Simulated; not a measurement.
# Polarisability and absorbance of two-dimensional MgCl2 (model structure), part 2 of 2

Wanted: the polarisability per area and the absorbance of a MgCl2 (model structure) sheet. The cell was made here by substitution or stacking, whether or not such a phase is known.

DFT, PBE, plane-wave PAW, default files, scalar-relativistic, independent-particle optical response without local fields.

So far: The starting structure; Relaxation.

## Step 3: Ground state and bands

The self-consistent density comes first; it also tells whether there is a gap, which decides the occupations and the need for a Drude term.

This step: DFT, PBE, plane-wave PAW, default files, scalar-relativistic, ground state.

The cell differs from the one that the last finished run ended in (c 29.503 → 17.740 Å).

Contents of input.yaml:

```yaml
crystal:
  lattice:
    - [3.6763063015, 0.0067303222, 0.0]
    - [1.8316960018, 3.1873374289, 0.0]
    - [0.0, 0.0, 17.74]
  atoms:
    - { symbol: Cl, position: [0.0004710623, -0.0012090596, 0.5773535801] }
    - { symbol: Cl, position: [0.3338707644, 0.332195093, 0.4226464199] }
    - { symbol: Mg, position: [0.6671709133, 0.6654930167, 0.5] }
kpoints:
  mp_grid: { grid: [8, 8, 1] }
  band_path:
    path:
      - [0.0, 0.0, 0.0]
      - [0.0, -0.5, 0.0]
      - [-0.33337988, -0.66664584, 0.0]
      - [-0.5, -0.5, 0.0]
      - [-0.66662012, -0.33335416, 0.0]
      - [-0.5, 0.0, 0.0]
      - [0.0, 0.0, 0.0]
    npoints: 10
scf:
  occupations: { method: fermi_dirac, width: 0.05 }
  n_extra_bands: 7
hamiltonian:
  xc: pbe
  pseudopotentials: { kind: paw }
output:
  forces: true
  stress: true
  populations: true
  write_bands: true
  write_density: true
  write_potential: true
  elf: true
  volumetric_format: npy
```

Started as:

```sh
$ dft run input.yaml --threads 4 --pin off --max-ram 8192MiB --backend cpu --events-out ev --progress --plain --runs-dir out
```

Numbers of over 12 decimals in the logs are rounded to 6 here.

Log:

```text
Warning: 2 symmetry operations that the atoms keep within the bar at which the run's group was sought (crystal.symmetry.tolerance 1.0e-5, or twice it) were not taken beside the 2 unitary ones that the detection took (of a slab, those that keep its plane). If the more symmetric cell is meant, write the vectors of crystal.lattice to more decimals, or, with the positions in fractional coordinates, give it by lengths and [...]
[...]
Crystal: 3 atoms, lattice volume = 207.652 Å³
Basis set: ecut = 420 eV, 4075 PW (Γ), exchange–correlation on 50×50×240 points (8 copies of the dense FFT grid, shifted against one another)
Bands: 19, of which v1, the nominal top of the filled ones, is band 12 counted from 1 (11 counted from 0)
Symmetry: 2 space group operations
[...]
k-points: 34 of 64
[...]
SCF iter   1: F=—  HF=-4088.405504 eV  |F-HF|=—  |Δ(HF+E_count)|=         —  Δρ=4.47e-4  dr2=1.44e-3  ethr=1.77e-3  ⟨swp⟩=9.2  Hψ=4269  notcnv=0  defer=5
[...]
SCF iter   6: F=-4088.406732 eV  HF=-4088.406732 eV  |F-HF|=5.27e-9  |Δ(HF+E_count)|=   2.01e-6  Δρ=4.13e-6  dr2=5.75e-8  ethr=4.17e-10  ⟨swp⟩=17.7  Hψ=5525  notcnv=0
SCF 1 converged in 6 iterations: F = -4088.406732 eV  dr2 = 5.75e-8
[...]
NSCF: frozen V_eff on 61 k-points
SCF converged after 6 iterations
Free energy (F): -4088.406732 eV
[...]
Internal energy: -4088.406732 eV  (E = F + TS)
E sigma→0 (E₀):  -4088.406732 eV
Fermi energy:    -1.975137 eV
[...]
--- Forces (eV/Å), atoms counted from 1 ---
  atom   1  Cl     0.00056007     0.00032876    -0.00114437
  atom   2  Cl    -0.00056007    -0.00032876     0.00114437
  atom   3  Mg     0.00000000     0.00000000     0.00000000
  max |Σ_I F_I| component: 0.00e0 eV/Å
--- Stress (GPa, compression-positive) ---
       -0.018334       0.001642       0.001185
        0.001642      -0.019387       0.000696
        0.001185       0.000696      -0.002491
  P = ⅓ Tr σ = -0.0134 GPa (-0.134 kbar)
--- Band table (eV; the first three rows and the last of 34) ---
  k-point 0: bands = [... 8 lower, -5.3858, -5.2345, -5.0190, -5.0188, 0.9554, 2.1924, 3.0957, 3.1022, ... 3 higher]
  k-point 1: bands = [... 8 lower, -5.5016, -5.3812, -5.1117, -5.0588, 1.4552, 2.6527, 3.2814, 3.3194, ... 3 higher]
  k-point 2: bands = [... 8 lower, -5.9355, -5.7418, -5.1749, -5.1212, 2.2754, 2.9776, 3.6308, 4.0039, ... 3 higher]
  k-point 33: bands = [... 8 lower, -6.0296, -5.8749, -5.3724, -5.3527, 1.9027, 3.0709, 3.6789, 5.2010, ... 3 higher]
--- Löwdin populations: 3 sites ---
  site symbol       q [e]
     0     Cl      7.6670
     1     Cl      7.6670
     2     Mg      8.5047
  spilling = 0.006724 (of n_electrons = 24.000000)
```

The job ended after 1.2 s (4 threads of AMD EPYC 9R45, shared host; peak memory 0.58 GiB).

Reading the cycles: dr2 is the Hartree energy of the density residual (eV), the measure of convergence; HF is the Harris–Foulkes estimate of the energy, which meets the free energy F at convergence.

Read-outs, printed or worked out from the files:

| Property | Result |
| --- | --- |
| free energy | -4088.4067 eV |
| Fermi energy | -1.975 eV |
| gap by band count | 5.974 eV |
| electrons | 24 |
| symmetry operations | 2 |
| gap on the k-mesh | 5.974 eV |
| gap on the path | 5.974 eV |
| least direct gap on the path | 5.974 eV |

There is a gap, 5.97 eV on the path, so no carriers' term is needed.

The electronic bands at the labelled points (eV, zero at the Fermi level; v1 is the highest filled band, c1 the lowest empty one):

```csv
point,v4,v3,v2,v1,c1,c2,c3,c4
Γ,-3.41,-3.26,-3.04,-3.04,2.93,4.17,5.07,5.08
halfway,-3.96,-3.77,-3.20,-3.15,4.25,4.95,5.61,5.98
Y,-4.05,-3.90,-3.40,-3.38,3.88,5.05,5.66,7.17
halfway,-4.58,-4.05,-3.54,-3.34,4.47,5.77,6.09,7.21
H,-5.14,-4.43,-3.43,-3.43,4.87,6.54,6.54,7.38
halfway,-4.58,-4.05,-3.54,-3.34,4.47,5.77,6.09,7.21
C,-4.05,-3.90,-3.40,-3.38,3.88,5.05,5.65,7.18
halfway,-4.58,-4.05,-3.54,-3.34,4.47,5.77,6.09,7.21
H1,-5.14,-4.43,-3.43,-3.43,4.87,6.54,6.54,7.38
halfway,-4.58,-4.05,-3.54,-3.34,4.47,5.77,6.09,7.21
X,-4.05,-3.90,-3.40,-3.38,3.88,5.05,5.65,7.17
halfway,-3.96,-3.77,-3.20,-3.15,4.25,4.95,5.61,5.98
Γ,-3.41,-3.26,-3.04,-3.04,2.93,4.17,5.07,5.08
```

Valence density in the ca plane at fractional y = 0.332, with atoms of Cl within 0.2 Å of it. It is the smooth field of the valence electrons, not physical close to the nuclei.

Values in e/Å³, 5 rows by 16 columns, each cell a mean:
```
0.0 0.0 0.0 0.0 0.0 0.0 0.1 0.1 0.2 0.3 0.0 0.0 0.0 0.0 0.0 0.0
0.0 0.0 0.0 0.0 0.0 0.0 0.2 0.2 0.1 0.2 0.0 0.0 0.0 0.0 0.0 0.0
0.0 0.0 0.0 0.0 0.0 0.1 1.1 0.9 0.1 0.0 0.0 0.0 0.0 0.0 0.0 0.0
0.0 0.0 0.0 0.0 0.0 0.1 1.2 1.0 0.1 0.0 0.0 0.0 0.0 0.0 0.0 0.0
0.0 0.0 0.0 0.0 0.0 0.0 0.5 0.4 0.1 0.1 0.0 0.0 0.0 0.0 0.0 0.0
```
Atoms in or near the plane, at fractional coordinates: Cl at (0.42, 0.33).

Electrostatic potential energy in the ca plane at fractional y = 0.332, with atoms of Cl within 0.2 Å of it. With pseudopotentials it is smooth inside the atoms' cores, unlike the true potential.

Ten even steps from '0' (-20 eV) to '9' (3 eV), each cell a mean:
```
99999999999999999998766677899999999999999999
99999999999999999998765667789999999999999999
99999999999999999988766777899999999999999999
99999999999999999644677888999999999999999999
99999999999999997100278899999999999999999999
99999999999999995000068899999999999999999999
99999999999999995000178899999999999999999999
99999999999999998411578889999999999999999999
99999999999999999877777788899999999999999999
```
Atoms in or near the plane, at fractional coordinates: Cl at (0.42, 0.33).

## Step 4: Spectrum

With the density converged, the vertical transitions are summed over the zone.

This step: DFT, PBE, plane-wave PAW, default files, scalar-relativistic, independent-particle optical response without local fields.

input.yaml, the sections that differ from step 3:

```yaml
kpoints:
  mp_grid: { grid: [8, 8, 1] }
scf:
  occupations: { method: fixed }
output:
  optics:
    e_range: [0, 15]
    de: 0.05
    sigma: 0.1
    nscf_kmesh: { grid: [16, 16, 1] }
    bands: { spectra_wanted_up_to: 15 }
# crystal, hamiltonian: as in step 3
```

Log:

```text
[...]
Crystal: 3 atoms, lattice volume = 207.652 Å³
Basis set: ecut = 420 eV, 4075 PW (Γ)
Bands: 16, of which v1, the nominal top of the filled ones, is band 12 counted from 1 (11 counted from 0)
Symmetry: 2 space group operations
[...]
k-points: 34 of 64
[...]
SCF iter   1: F=—  HF=-4088.406534 eV  |F-HF|=—  |Δ(HF+E_count)|=         —  Δρ=4.43e-4  dr2=1.07e-3  ethr=1.77e-3  ⟨swp⟩=5.9  Hψ=3021  notcnv=0  defer=62
[...]
SCF iter   8: F=-4088.406755 eV  HF=-4088.406755 eV  |F-HF|=9.09e-13  |Δ(HF+E_count)|=  3.46e-11  Δρ=3.01e-8  dr2=1.29e-12  ethr=1.00e-12  ⟨swp⟩=9.9  Hψ=2799  notcnv=0
SCF 1 converged in 8 iterations: F = -4088.406755 eV  dr2 = 1.29e-12
[...]
output.optics: what the bands over the 45 summed would add to eps1, eps2 and the energy-loss function is held between a lower and an upper bound (8 Lanczos steps). eps1, eps2 and their loss function (loss_summed_bands) are given on every row as the summed bands alone make them. Along an axis, on a row where the two bounds hold the loss function to about 1 % of the greater of itself and 0.5 % of |1/eps|, its cell (loss_completed) is given, with the completed eps1 and eps2 that it is formed of (a cell that is left empty reads nan in the table and null in the record). The two bounds hold it so along every axis on all 301 rows up to 15.000 eV. [rest of the remark cut]
SCF converged after 8 iterations
Free energy (F): -4088.406755 eV
[...]
Internal energy: -4088.406755 eV  (E = F + TS)
E sigma→0 (E₀):  -4088.406755 eV
Fermi energy:    -5.019049 eV
[...]
--- Band table (eV; the first three rows and the last of 34) ---
  k-point 0: bands = [... 8 lower, -5.3860, -5.2347, -5.0192, -5.0190, 0.9552, 2.1923, 3.0918, 3.0963]
  k-point 1: bands = [... 8 lower, -5.5019, -5.3814, -5.1119, -5.0590, 1.4551, 2.6528, 3.2750, 3.3176]
  k-point 2: bands = [... 8 lower, -5.9357, -5.7420, -5.1751, -5.1214, 2.2752, 2.9777, 3.6306, 3.9991]
  k-point 33: bands = [... 8 lower, -6.0298, -5.8751, -5.3726, -5.3529, 1.9024, 3.0706, 3.6788, 5.2014]
```

Wall time 16 s (4 threads); peak memory 1.9 GiB.

Read-outs, printed or worked out from the files:

| Property | Result |
| --- | --- |
| static polarisability along x | 1.049 Å |
| onset (0.5 % absorbance, or the direct gap if higher) | 5.974 eV |
| strongest absorbance peak | 11.08 eV |
| peak absorbance | 20.32 % |
| least direct gap on the mesh | 5.974 eV |
| bands summed | 45 |
| spectra valid up to | 19.70 eV |
| program's estimate of the k-sum error in Im epsilon | 0.07 % |
| electrons in the f-sum | 13.10 |

The absorbance of the free sheet, E ∥ x or y has structure finer than the step of the table below, so its rows give means over 0.5 eV, whole bins alone (the curve runs from 0 to 15 eV). Peaks (eV: height): 8.40: 18.8, 9.85: 15.8, 11.10: 20.3, 13.80: 9.48.

Table of absorbance of the free sheet, E ∥ x or y by photon energy; means over each step:

| photon energy (eV) | absorbance of the free sheet, E ∥ x or y (%) |
| --- | --- |
| 5.5 | 1.0e-4 |
| 6.0 | 1.30 |
| 6.5 | 2.22 |
| 7.0 | 2.31 |
| 7.5 | 3.94 |
| 8.0 | 11.9 |
| 8.5 | 16.5 |
| 9.0 | 11.4 |
| 9.5 | 12.4 |
| 10.0 | 14.5 |
| 10.5 | 13.4 |
| 11.0 | 17.5 |
| 11.5 | 15.0 |
| 12.0 | 8.04 |
| 12.5 | 7.36 |
| 13.0 | 7.78 |
| 13.5 | 6.48 |
| 14.0 | 7.05 |
| 14.5 | 4.78 |

The Im polarisability per area, E ∥ x or y has structure finer than the step of the table below, so its rows give means over 0.5 eV, whole bins alone (the curve runs from 0 to 15 eV). Peaks (eV: height): 8.40: 4.40, 9.85: 3.02, 11.05: 3.66.

Im polarisability per area, E ∥ x or y against photon energy; means over each step:

```csv
photon energy (eV),"Im polarisability per area, E ∥ x or y (Å)"
5.5,2.8e-5
6.0,0.342
6.5,0.551
7.0,0.531
7.5,0.861
8.0,2.75
8.5,3.70
9.0,2.25
9.5,2.36
10.0,2.70
10.5,2.34
11.0,3.08
11.5,2.48
12.0,1.15
12.5,1.00
13.0,1.02
13.5,0.809
14.0,0.860
14.5,0.545
```

Re polarisability per area, E ∥ x or y against photon energy:

```
photon energy (eV)  Re polarisability per area, E ∥ x or y (Å)
               0.0                                        1.05
               0.5                                        1.05
               1.0                                        1.06
               1.5                                        1.08
               2.0                                        1.10
               2.5                                        1.13
               3.0                                        1.17
               3.5                                        1.22
               4.0                                        1.29
               4.5                                        1.38
               5.0                                        1.51
               5.5                                        1.72
               6.0                                        2.29
               6.5                                        1.94
               7.0                                        2.17
               7.5                                        2.86
               8.0                                        4.19
               8.5                                       0.371
               9.0                                       0.533
               9.5                                       0.717
              10.0                                     -0.0421
              10.5                                       0.157
              11.0                                       0.368
              11.5                                       -1.93
              12.0                                       -1.41
              12.5                                       -1.08
              13.0                                       -1.02
              13.5                                      -0.936
              14.0                                       -1.17
              14.5                                      -0.882
              15.0                                      -0.832
```

## Step 5: Static response with local fields

Perturbation theory gives the static response with local fields and the functional's kernel, and it needs no empty bands.

This step: DFT, PBE, plane-wave PAW, default files, scalar-relativistic, static field response by perturbation theory with local fields.

input.yaml, the sections that differ from step 4:

```yaml
crystal:
  lattice:
    - [3.6763063015, 0.0067303222, 0.0]
    - [1.8316960018, 3.1873374289, 0.0]
    - [0.0, 0.0, 17.74]
  atoms:
    - { symbol: Cl, position: [0.0004710623, -0.0012090596, 0.5773535801] }
    - { symbol: Cl, position: [0.3338707644, 0.332195093, 0.4226464199] }
    - { symbol: Mg, position: [0.6671709133, 0.6654930167, 0.5] }
  periodic: [true, true, false]
dielectric: {}
# kpoints, scf, hamiltonian: as in step 4
# output: removed
```

Log:

```text
[...]
Warning: crystal.symmetry: narrowed to the stabiliser of the run's FFT grids — unitary ops 2 → 1. A dielectric: run reduces its k-points by its symmetry operations and, unless it solves one direction alone, fills in the field directions that it does not solve by them, which is exact only for operations that map its FFT grids onto themselves: under any other, a row that it fills in would bear another direction's share of the grids' error, or an atom's Born charges a like atom's. Excluded: 1 operation. The run can therefore solve more perturbations, solve them on more k-points, or both, and cost more. [rest of the remark cut]
[...]
Crystal: 3 atoms, lattice volume = 342.837 Å³
Basis set: ecut = 420 eV, 6709 PW (Γ), exchange–correlation on 50×50×400 points (8 copies of the dense FFT grid, shifted against one another)
Bands: 16, of which v1, the nominal top of the filled ones, is band 12 counted from 1 (11 counted from 0)
Symmetry: 2 space group operations
k-points: 34 of 64 (irreducible under 1 space group operation, time reversal used)
[...]
SCF iter   1: F=—  HF=-4088.406184 eV  |F-HF|=—  |Δ(HF+E_count)|=         —  Δρ=3.38e-4  dr2=1.25e-3  ethr=1.77e-3  ⟨swp⟩=7.9  Hψ=3618  notcnv=0  defer=68
[...]
SCF iter   8: F=-4088.406732 eV  HF=-4088.406732 eV  |F-HF|=4.59e-11  |Δ(HF+E_count)|=  9.68e-10  Δρ=5.32e-8  dr2=1.02e-11  ethr=1.00e-12  ⟨swp⟩=16.8  Hψ=4160  notcnv=0
SCF 1 converged in 8 iterations: F = -4088.406732 eV  dr2 = 1.02e-11
[...]
DFPT response loops at Γ: preconditioner auto → none (the input reference at scf.mixing.eps_inf says where Resta's filter doesn't serve); β = 0.50; Broyden in place of MSR1
SCF converged after 8 iterations
Free energy (F): -4088.406732 eV
[...]
Internal energy: -4088.406732 eV  (E = F + TS)
E sigma→0 (E₀):  -4088.406732 eV
Fermi energy:    -8.295212 eV
[...]
--- Band table (eV; the first three rows and the last of 34) ---
  k-point 0: bands = [... 8 lower, -8.6622, -8.5108, -8.2954, -8.2952, -2.3210, -1.0855 (-1.0855°), -0.2535, -0.0931]
  k-point 1: bands = [... 8 lower, -8.7780, -8.6576, -8.3881, -8.3352, -1.8210, -0.6285 (-0.6286°), -0.0278, 0.0867]
  k-point 2: bands = [... 8 lower, -9.2119, -9.0182, -8.4512, -8.3975, -1.0009 (-1.0009°), -0.2993 (-0.2993°), 0.3424, 0.7591]
  k-point 33: bands = [... 8 lower, -9.3060, -9.1512, -8.6487, -8.6291, -1.3738, -0.2056, 0.4025, 1.9238]
  ° read free of the cell's end (the report's vacuum.weakly_bound_levels)
--- Dielectric response (ions clamped): 3 representative field directions + reference, on 34 of 64 k-points (Σ response iterations 24) ---
  ε∞ (high-frequency dielectric tensor):
        1.388114    -0.000005    -0.000002
       -0.000005     1.388117    -0.000001
       -0.000002    -0.000001     1.127333
  α∞ (the layer's polarisability for a field applied outside it; Å, Gaussian; ε∞ is over the cell's 29.289 Å):
        0.904595    -0.000013    -0.000004
       -0.000013     0.904602    -0.000003
       -0.000004    -0.000003     0.296780
  Born effective charges Z* (e; rows j = field, columns β = displacement):
    site 0:
        -1.14950    0.00003   -0.00004
         0.00003   -1.14950   -0.00002
        -0.00001   -0.00000   -0.28449
    site 1:
        -1.14950    0.00003   -0.00004
         0.00003   -1.14950   -0.00002
        -0.00001   -0.00000   -0.28449
    site 2:
         2.29899   -0.00005    0.00008
        -0.00005    2.29899    0.00003
         0.00001    0.00000    0.56898
  Z* charge neutrality: 2.095e-5 e pre-enforcement
  k-mesh period / interband length: 29.4 Å / 1.29 Å = 22.86 at k = (0.0000, 0.0000, 0.0000), direct gap 5.974 eV — 14 or more, which is no proof of convergence; an axis of the mesh has one division: compare the results on two meshes, or along an axis of vacuum in a longer cell
```

Elapsed: 9.1 s, on 4 threads; peak memory 1.1 GiB.

Numbers from this step:

```
static polarisability along x : 0.9046 Å
```

Polarisability per area with local fields (Å):

```
0.9046 0.0000 0.0000
0.0000 0.9046 0.0000
0.0000 0.0000 0.2968
```

Diagonal elements. Born, by row:

```
atom  Z*xx (e)  Z*yy (e)  Z*zz (e)
 Cl1    -1.149    -1.149    -0.284
 Cl2    -1.149    -1.149    -0.284
 Mg3     2.299     2.299     0.569
```

The principal values of the polarisability per area with local fields are 0.2968, 0.9046 and 0.9046 Å.

## Step 6: What came out

```json
{
 "gap on the path": "5.97 eV",
 "least direct gap on the path": "5.97 eV",
 "static polarisability along x": "1.05 Å",
 "onset (0.5 % absorbance, or the direct gap if higher)": "5.97 eV",
 "strongest absorbance peak": "11.1 eV",
 "peak absorbance": "20.3 %",
 "static polarisability along x (static response with local fields)": "0.905 Å"
}
```

**Reading.** At this level (PBE, independent particles) the MgCl2 sheet has a static in-plane polarisability of 1.05 Å (0.90 Å with local fields) and absorbs 0.0 % of green light at normal incidence. The gap on the path is direct, 5.97 eV. Lines 0.1 eV wide carry a tail of absorption under the direct gap, past the threshold already at 5.91 eV. In the base run the highest peak of the absorbance is 20.3 % of normally incident light, at 11.08 eV (E ∥ x, up to 15 eV). With local fields and the functional's kernel the static response is 0.905 against 1.05 for independent particles (-14 %). In the base spectrum excitons and phonon-assisted transitions are missing, and so are local fields; PBE gaps are as a rule too small, which pulls the onset down and the polarisability up. In the base run ε includes the program's bounded estimate of what the bands above those summed add. In the base run the cell is 17.7 Å high, and the in-plane polarisability is (ε − 1) times that height over 4π; a run in another cell uses its own height.

[Logs are printed without paths, hosts, clocks, repeated set-up lines and the standing remarks that a program may print on its own settings, such as how far it seeks lower states.]

[Hosts, paths, dates, database ids (printed as entryN), source tags and the programs' standing remarks are cut or masked in the printed files.]
